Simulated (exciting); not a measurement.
Consider TlClO3, space group R3m.

```xyz
5
Lattice="3.0582 1.7656 2.9086 -3.0582 1.7656 2.9086 0.0000 -3.5313 2.9086" Properties=species:S:1:pos:R:3 pbc="T T T"
Tl    0.0000    0.0000    8.7201
Cl    0.0000    0.0000    4.4603
O    -1.2135    0.7006    5.0304
O     0.0000   -1.4013    5.0304
O     1.2135    0.7006    5.0304
```

Absorber: atom 2, with nearest neighbours 3 O at 1.51 Å (site symmetry 3m). Method: exciting, all-electron LAPW+lo, LDA, exchange and screened direct term (singlet BSE), 3×3×3 shifted k points, 33 conduction bands, |G+q| up to 3 bohr⁻¹, full RPA screening with nempty = 62, Lorentzian half width 0.45 eV.

Predict the Cl K near-edge structure at this level.

Bound core exciton? Yes on this mesh: the first bright state (over 5 % of the brightest) lies at -3.71 eV from the Kohn–Sham onset. Maxima (height): -3.7 eV (1.00) and 7.1 eV (0.13).

Energy from the Kohn–Sham onset, core level to the lowest empty state found on the meshes used; Im ε in relative units:

| E (eV) | Im ε |
| --- | --- |
| -7.0 | 0.02 |
| -6.5 | 0.03 |
| -6.0 | 0.04 |
| -5.5 | 0.06 |
| -5.0 | 0.11 |
| -4.5 | 0.25 |
| -4.0 | 0.69 |
| -3.5 | 0.89 |
| -3.0 | 0.54 |
| -2.5 | 0.25 |
| -2.0 | 0.12 |
| -1.5 | 0.07 |
| -1.0 | 0.06 |
| -0.5 | 0.06 |
| 0.0 | 0.05 |
| 0.5 | 0.04 |
| 1.0 | 0.04 |
| 1.5 | 0.03 |
| 2.0 | 0.03 |
| 2.5 | 0.02 |
| 3.0 | 0.03 |
| 3.5 | 0.04 |
| 4.0 | 0.06 |
| 4.5 | 0.09 |
| 5.0 | 0.10 |
| 5.5 | 0.09 |
| 6.0 | 0.09 |
| 6.5 | 0.11 |
| 7.0 | 0.12 |
| 7.5 | 0.11 |
| 8.0 | 0.09 |
| 8.5 | 0.09 |
| 9.0 | 0.10 |
| 9.5 | 0.11 |
| 10.0 | 0.09 |
| 10.5 | 0.07 |
| 11.0 | 0.07 |
| 11.5 | 0.06 |
| 12.0 | 0.06 |
| 12.5 | 0.06 |
| 13.0 | 0.06 |
| 13.5 | 0.07 |
| 14.0 | 0.07 |
| 14.5 | 0.07 |
| 15.0 | 0.06 |
| 15.5 | 0.05 |
| 16.0 | 0.04 |
| 16.5 | 0.04 |
| 17.0 | 0.03 |
| 17.5 | 0.03 |

Binding energies aren't converged on 27 k points, and fine structure above the first lines is partly noise of the mesh. The kernel cutoff is low for a compact core orbital, so the effect of exchange is a lower bound. The zero comes from the shifted mesh, which comes near the band minimum without meeting it. The Kohn–Sham onset, 2744 eV, is no photon energy: the scale needs a rigid shift. Bands and screening come from semilocal DFT, whose small gap overscreens. Vibrations and energy-dependent lifetimes are left out. The structure is a Materials Project entry, computed there, and may be a hypothetical form.

Measured cost of this study's runs, whether or not they are used above (exciting, LDA, LAPW, TlClO3, 5 atoms, k-mesh 3×3×3), on shared hosts:

| run | empty bands | hardware | wall time |
| --- | --- | --- | --- |
| SCF | – | 2 MPI ranks of Arm Neoverse V1 | 6.8 min |
| core-level BSE | 33 | 2 MPI ranks of Arm Neoverse V1 | 32 min |
| independent-particle core spectrum, from stored matrix elements | 33 | 2 threads of Arm Neoverse V1 | 3 s |
| core-level BSE without the direct term, from stored matrix elements | 33 | 2 threads of Arm Neoverse V1 | 9 s |
| SCF (altered settings) | – | 2 MPI ranks of Arm Neoverse V1 | 6.9 min |

Each time is that of one step. Some steps read the files of earlier runs, which need not all be listed here.

[Banner, clock and machine lines of the logs are left out without a mark of their own.]

[Logs are printed without paths, hosts, clocks, repeated set-up lines and the standing remarks that a program may print on its own settings, such as how far it seeks lower states.]

[Hosts, paths, dates, database ids (printed as entryN), source tags and the programs' standing remarks are cut or masked in the printed files.]
